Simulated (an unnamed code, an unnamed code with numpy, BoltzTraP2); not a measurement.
# TiO2: gap and masses at several levels of theory, part 2 of 2

Aim: how much do the gap and the masses of TiO2 depend on the level of theory, and what does each level cost?

unnamed code; DFT PBEsol, scalar-relativistic, plane waves, PAW (the session's first sound run).

So far, gap on the ground-state mesh (eV): step 2 (run at the given cell, PBEsol) 1.85; step 6 (ground state, BLYP) 1.89; step 7 (curvature at the band edges, BLYP) 1.89; step 8 (self-consistent run, r2SCAN) 2.22; step 9 (effective masses, r2SCAN) 2.22.

**10. Self-consistent run, PBE**

The same cell under PBE, so that only the level of theory changes.

This step: DFT PBE, scalar-relativistic, plane waves, PAW (unnamed code).

File input.yaml:

```yaml
crystal:
  lattice:
    - [4.5922, 0.0, 0.0]
    - [0.0, 4.5922, 0.0]
    - [0.0, 0.0, 2.9574]
  atoms:
    - { symbol: Ti, position: [0.0, 0.0, 0.0] }
    - { symbol: Ti, position: [0.5, 0.5, 0.5] }
    - { symbol: O, position: [0.304718108, 0.304718108, 0.0] }
    - { symbol: O, position: [0.195281892, 0.804718108, 0.5] }
    - { symbol: O, position: [0.695281892, 0.695281892, 0.0] }
    - { symbol: O, position: [0.804718108, 0.195281892, 0.5] }
kpoints:
  mp_grid: { grid: [6, 6, 10] }
hamiltonian:
  xc: pbe
scf:
  occupations: { method: gaussian, width: 0.01 }
output:
  forces: true
  stress: true
  eigenvalues: true
  populations: true
```

Launch:

```sh
$ dft run input.yaml --threads 4 --pin off --max-ram 16384MiB --backend cpu --events-out ev --progress --plain --runs-dir out
```

Numbers of over 12 decimals in the logs are rounded to 6 here.

What it wrote:

```text
[...]
Crystal: 6 atoms, lattice volume = 62.367 Å³
Basis set: ecut = 420 eV, 1217 PW (Γ), exchange–correlation on 64×64×40 points (8 copies of the dense FFT grid, shifted against one another)
Bands: 30, of which v1, the nominal top of the filled ones, is band 24 counted from 1 (23 counted from 0)
Symmetry: 16 space group operations
[...]
k-points: 60 of 360
[...]
k-point 2: bands = [... 20 lower, 7.2052, 7.9920, 7.9920, 8.8931, 11.4016, 11.6246, 11.7694, 12.1174, ... 2 higher]
  k-point 59: bands = [... 20 lower, 7.8689, 7.8689, 8.4824, 8.4824, 11.7647, 11.7647, 12.3818, 12.3818, ... 2 higher]
--- Löwdin populations: 6 sites ---
  site symbol       q [e]
     0     Ti     10.6325
     1     Ti     10.6325
     2      O      6.6445
     3      O      6.6445
     4      O      6.6445
     5      O      6.6445
  spilling = 0.003273 (of n_electrons = 48.000000)
[key lines of the parts left out:]
SCF converged after 6 iterations
Free energy (F): -7277.279638 eV
Fermi energy:    10.097282 eV
P = ⅓ Tr σ = 5.3058 GPa (53.058 kbar)
```

Elapsed: 1.8 s, on 4 threads of Arm Neoverse V1, shared host; peak memory 0.41 GiB; 6.6 s of CPU time.

This step gave:

- free energy: -7277.2796 eV
- pressure: 5.306 GPa
- energy per atom: -1212.8799 eV
- gap on the ground-state mesh: 1.889 eV
- direct gap on the ground-state mesh: 1.889 eV

Against step 6 (now PBE), the gap on the ground-state mesh stays at 1.89 eV and the pressure goes from 11.0 GPa to 5.31 GPa.

**11. Effective masses, PBE**

Against step 9, at the same geometry, the functional and the cutoff change.

input.yaml, the sections that differ from step 10:

```yaml
scf:
  occupations: { method: gaussian, width: 0.01 }
  n_extra_bands: 12
output:
  eigenvalues: true
  eigenstates:
    kpoints:
      - [0.0, 0.0, 0.0]
      - [0.005846971, 0.0, 0.0]
      - [0.0, 0.005846971, 0.0]
      - [0.0, 0.0, 0.003765479]
      - [0.004134433, 0.004134433, 0.0]
      - [0.004134433, -0.004134433, 0.0]
      - [0.004134433, 0.0, 0.002662595]
      - [0.004134433, 0.0, -0.002662595]
      [... 204 more points cut here ...]
checkpoint:
  read: start.run
  write: ck
  compress: false
  write_wavefunctions: false
  write_every: 100000
# crystal, kpoints, hamiltonian: as in step 10
```

What it wrote:

```text
[...]
Crystal: 6 atoms, lattice volume = 62.367 Å³
Basis set: ecut = 420 eV, 1217 PW (Γ)
Bands: 36, of which v1, the nominal top of the filled ones, is band 24 counted from 1 (23 counted from 0)
Symmetry: 16 space group operations
[...]
k-points: 60 of 360
[...]
--- Band table (eV; the first three rows and the last of 60) ---
  k-point 0: bands = [... 20 lower, 8.4511, 8.7082, 8.7082, 9.1530, 11.0416, 11.3434, 11.5738, 11.6671, ... 8 higher]
  k-point 1: bands = [... 20 lower, 8.0288, 8.5052, 8.5052, 9.1054, 11.2954, 11.4402, 11.5063, 11.7989, ... 8 higher]
  k-point 2: bands = [... 20 lower, 7.2052, 7.9921, 7.9921, 8.8931, 11.4017, 11.6247, 11.7694, 12.1175, ... 8 higher]
  k-point 59: bands = [... 20 lower, 7.8689, 7.8689, 8.4824, 8.4824, 11.7647, 11.7647, 12.3819, 12.3819, ... 8 higher]
[key lines of the parts left out:]
SCF converged after 2 iterations
Free energy (F): -7277.279647 eV
Fermi energy:    10.097315 eV
```

It took 5.1 s on 4 threads; peak memory 0.46 GiB.

This step gave:

```yaml
gap: 1.889 eV
least_direct_gap_at_the_extrema: 1.889 eV
```

Principal masses from central differences at 0.008 and 0.03 1/Å; none where several bands meet, where no mass tensor could be fitted or where the gap at the point is too small for a parabola. Band extrema:

```tsv
band	point	k1	k2	k3	valleys in the zone	degeneracy	E - E_VBM (eV)	direct gap there (eV)	m1 (m_e)	m2 (m_e)	m3 (m_e)	DOS mass of one valley (m_e)	conductivity mass (m_e)	non-parabolicity (1/eV)
conduction	Γ	0	0	0	1	1	1.889	1.889	0.567	1.15	1.15	0.91	0.857	-
conduction	R	0	-0.5	-0.5	2	2	1.928	2.962	-	-	-	-	-	-
conduction	M	-0.5	-0.5	0	1	2	1.929	2.985	-	-	-	-	-	-
valence	Γ	0	0	0	1	1	0	1.889	2.54	2.54	4.3	3.03	2.94	-
```

The gap goes from 1.85 eV at the first level to 1.89 eV.

**12. Ground state, LDA**

The same cell under LDA, so that only the level of theory changes.

This step: DFT LDA, scalar-relativistic, plane waves, PAW (unnamed code).

input.yaml, the sections that differ from step 11:

```yaml
hamiltonian:
  xc: lda
scf:
  occupations: { method: gaussian, width: 0.01 }
output:
  forces: true
  stress: true
  eigenvalues: true
  populations: true
# crystal, kpoints: as in step 11
# checkpoint: removed
```

What it wrote:

```text
[...]
Crystal: 6 atoms, lattice volume = 62.367 Å³
Basis set: ecut = 420 eV, 1217 PW (Γ)
Bands: 30, of which v1, the nominal top of the filled ones, is band 24 counted from 1 (23 counted from 0)
Symmetry: 16 space group operations
[...]
k-points: 60 of 360
[...]
k-point 2: bands = [... 20 lower, 6.8101, 7.5956, 7.5956, 8.5149, 10.9491, 11.1733, 11.3328, 11.6903, ... 2 higher]
  k-point 59: bands = [... 20 lower, 7.4726, 7.4726, 8.1047, 8.1047, 11.3216, 11.3216, 11.9467, 11.9467, ... 2 higher]
--- Löwdin populations: 6 sites ---
  site symbol       q [e]
     0     Ti     10.6800
     1     Ti     10.6800
     2      O      6.6186
     3      O      6.6186
     4      O      6.6186
     5      O      6.6186
  spilling = 0.003450 (of n_electrons = 48.000000)
[key lines of the parts left out:]
SCF converged after 7 iterations
Free energy (F): -7130.343191 eV
Fermi energy:    9.682109 eV
P = ⅓ Tr σ = -8.0362 GPa (-80.362 kbar)
```

Elapsed: 2 s, on 4 threads; peak memory 0.4 GiB; 7.3 s of CPU time.

This step gave:

| Item | Value |
| --- | --- |
| free energy | -7130.3432 eV |
| pressure | -8.036 GPa |
| energy per atom | -1188.3905 eV |
| gap on the ground-state mesh | 1.803 eV |
| direct gap on the ground-state mesh | 1.803 eV |

Against step 10 (now LDA), the gap on the ground-state mesh goes from 1.89 to 1.80 eV.

**13. Curvature at the band edges, LDA**

The geometry of step 11 again, with the functional changed.

input.yaml, the sections that differ from step 12:

```yaml
scf:
  occupations: { method: gaussian, width: 0.01 }
  n_extra_bands: 12
output:
  eigenvalues: true
  eigenstates:
    kpoints:
      - [0.0, 0.0, 0.0]
      - [0.005846971, 0.0, 0.0]
      - [0.0, 0.005846971, 0.0]
      - [0.0, 0.0, 0.003765479]
      - [0.004134433, 0.004134433, 0.0]
      - [0.004134433, -0.004134433, 0.0]
      - [0.004134433, 0.0, 0.002662595]
      - [0.004134433, 0.0, -0.002662595]
      [... 204 more points cut here ...]
checkpoint:
  read: start.run
  write: ck
  compress: false
  write_wavefunctions: false
  write_every: 100000
# crystal, kpoints, hamiltonian: as in step 12
```

What it wrote:

```text
[...]
Crystal: 6 atoms, lattice volume = 62.367 Å³
Basis set: ecut = 420 eV, 1217 PW (Γ)
Bands: 36, of which v1, the nominal top of the filled ones, is band 24 counted from 1 (23 counted from 0)
Symmetry: 16 space group operations
[...]
k-points: 60 of 360
[...]
--- Band table (eV; the first three rows and the last of 60) ---
  k-point 0: bands = [... 20 lower, 8.0791, 8.3289, 8.3289, 8.7807, 10.5835, 10.8664, 11.1293, 11.2241, ... 8 higher]
  k-point 1: bands = [... 20 lower, 7.6435, 8.1195, 8.1195, 8.7330, 10.8478, 10.9726, 11.0581, 11.3615, ... 8 higher]
  k-point 2: bands = [... 20 lower, 6.8100, 7.5956, 7.5956, 8.5148, 10.9492, 11.1734, 11.3329, 11.6904, ... 8 higher]
  k-point 59: bands = [... 20 lower, 7.4725, 7.4725, 8.1046, 8.1046, 11.3217, 11.3217, 11.9468, 11.9468, ... 8 higher]
[key lines of the parts left out:]
SCF converged after 2 iterations
Free energy (F): -7130.343191 eV
Fermi energy:    9.682116 eV
```

It took 5.1 s on 4 threads; peak memory 0.47 GiB; 19 s of CPU time.

This step gave:

- gap: 1.803 eV
- least direct gap at the extrema: 1.803 eV

Principal masses from central differences at 0.008 and 0.03 1/Å; none where several bands meet, where no mass tensor could be fitted or where the gap at the point is too small for a parabola. Band extrema:

```tsv
band	point	k1	k2	k3	valleys in the zone	degeneracy	E - E_VBM (eV)	direct gap there (eV)	m1 (m_e)	m2 (m_e)	m3 (m_e)	DOS mass of one valley (m_e)	conductivity mass (m_e)	non-parabolicity (1/eV)
conduction	Γ	0	0	0	1	1	1.803	1.803	0.539	1.13	1.13	0.884	0.828	-
conduction	R	0	-0.5	-0.5	2	2	1.83	2.881	-	-	-	-	-	-
conduction	M	-0.5	-0.5	0	1	2	1.845	2.918	-	-	-	-	-	-
valence	Γ	0	0	0	1	1	0	1.803	2.55	2.55	4.41	3.06	2.97	-
```

The gap goes from 1.85 eV at the first level to 1.80 eV.

**14. The levels side by side**

This step: a comparison of the levels above (unnamed code with numpy post-processing).

Conductivity masses. Electrons: from the curvature at the edge. Holes: thermal values at 300 K, over all valleys and branches. CPU times add up the ground-state, band and mass runs of each level on shared hosts; where the first level's ground state is a relaxation, they do not compare like with like.

```tsv
level	gap (eV)	VBM	CBM	electron conductivity mass (mₑ)	hole conductivity mass (mₑ)	CPU (s)
PBEsol, PAW	1.854	Γ	Γ	0.837	2.15	65
PBE, spin-orbit coupling, PAW	1.889	Γ	Γ	0.857	2.21	643
BLYP, PAW	1.886	Γ	Γ	0.873	2.25	51
r2SCAN, PAW	2.222	Γ	Γ	0.882	2.11	99
PBE, PAW	1.889	Γ	Γ	0.857	2.19	50
LDA, PAW	1.803	Γ	Γ	0.828	2.15	50
```

**15. Results**

```json
{"PBEsol, PAW": "gap 1.85 eV, Γ to Γ, electron conductivity mass 0.837 mₑ", "PBE, spin-orbit coupling, PAW": "gap 1.89 eV, Γ to Γ, electron conductivity mass 0.857 mₑ", "BLYP, PAW": "gap 1.89 eV, Γ to Γ, electron conductivity mass 0.873 mₑ", "r2SCAN, PAW": "gap 2.22 eV, Γ to Γ, electron conductivity mass 0.882 mₑ", "PBE, PAW": "gap 1.89 eV, Γ to Γ, electron conductivity mass 0.857 mₑ", "LDA, PAW": "gap 1.80 eV, Γ to Γ, electron conductivity mass 0.828 mₑ"}
```

**Reading.** The electron mass moves less than the gap (0.83 to 0.88 mₑ), so the choice among these levels matters little for it. At the common cell the levels leave pressures from -8.0 to 11.0 GPa; each relaxed on its own would give another gap. Spin–orbit coupling changes the gap by 0.00 eV. Every level here is semilocal, and such functionals tend to give gaps that are too small, so their spread is no measure of the error. All levels share one cell, so the differences come from the level of theory, with the cutoffs and files that go with it.

[Launcher and loader lines and one remark on files are left out of these logs.]

[Logs are printed without paths, hosts, clocks, repeated set-up lines and the standing remarks that a program may print on its own settings, such as how far it seeks lower states.]

[Hosts, paths, dates, database ids (printed as entryN), source tags and the programs' standing remarks are cut or masked in the printed files.]
